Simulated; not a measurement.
Wanted: a large anisotropy of ε∞ with the onset over 2 eV, as computed with an electronic-structure code, LDA, independent particles, without spin-orbit coupling.

Which candidate fits best?
A. AgI (P6_3mc)
B. BN (P6_3mc)
C. BaTiO3 (P4mm)
D. CSeS (Cmc2_1)
E. Ba2HN (R-3m)

D. CSeS: onset 2.88 eV, n(1550 nm) = 1.55, ε∞ 2.39/4.45/5.74; Ba2HN: onset 1.28 eV, n(1550 nm) = 2.88, ε∞ 7.72/7.76; BN: onset 8.39 eV, n(1550 nm) = 2.17, ε∞ 4.70/4.86; AgI: onset 1.14 eV, n(1550 nm) = 2.52, ε∞ 6.05/6.20; BaTiO3: onset 2.01 eV, n(1550 nm) = 2.66, ε∞ 6.88/6.64. Onset means α over 10⁴ cm⁻¹ along the first axis, or the direct gap if that lies higher, at a semilocal gap, which is as a rule too small; an indirect gap lets a real crystal absorb weakly lower down.

Cells made by substitution are models, which may or may not match a known phase.

Wall times in the study that this comes from, which may hold more runs than are used here (cutoff 420 eV), on shared hosts:

| run | level | formula | atoms | k-mesh | dense mesh | hardware | wall time |
| --- | --- | --- | --- | --- | --- | --- | --- |
| SCF and bands | PBE | Ba2HN | 4 | 7×7×7 | – | 4 threads of Intel Xeon Platinum 8488C (Sapphire Rapids) | 1.8 s |
| SCF and optical response | LDA | Ba2HN | 4 | 7×7×7 | 8×8×8 | 4 threads of Intel Xeon Platinum 8488C (Sapphire Rapids) | 32 s |
| cell relaxation | PBE | CSeS | 6 | 5×5×3 | – | 2 threads of Arm Neoverse V2 | 88 s |
| SCF and bands | PBE | CSeS | 6 | 5×5×3 | – | 2 threads of Arm Neoverse V2 | 15 s |
| SCF and optical response | LDA | CSeS | 6 | 5×5×3 | 5×5×3 | 2 threads of Arm Neoverse V2 | 2.4 min |
| SCF and bands | PBE | BN | 4 | 10×10×5 | – | 4 threads of Intel Xeon Platinum 8488C (Sapphire Rapids) | 0.65 s |
| SCF and optical response | LDA | BN | 4 | 10×10×5 | 12×12×6 | 4 threads of Intel Xeon Platinum 8488C (Sapphire Rapids) | 15 s |
| SCF and bands | PBE | AgI | 4 | 6×6×3 | – | 4 threads of Arm Neoverse V1 | 7.4 s |
| SCF and optical response | LDA | AgI | 4 | 6×6×3 | 9×9×4 | 4 threads of Arm Neoverse V1 | 2.8 min |
| SCF and bands | PBE | BaTiO3 | 5 | 6×6×6 | – | 4 threads of Intel Xeon Platinum 8559C (Emerald Rapids) | 2.2 s |
| SCF and optical response | LDA | BaTiO3 | 5 | 6×6×6 | 6×6×6 | 4 threads of Intel Xeon Platinum 8559C (Emerald Rapids) | 19 s |
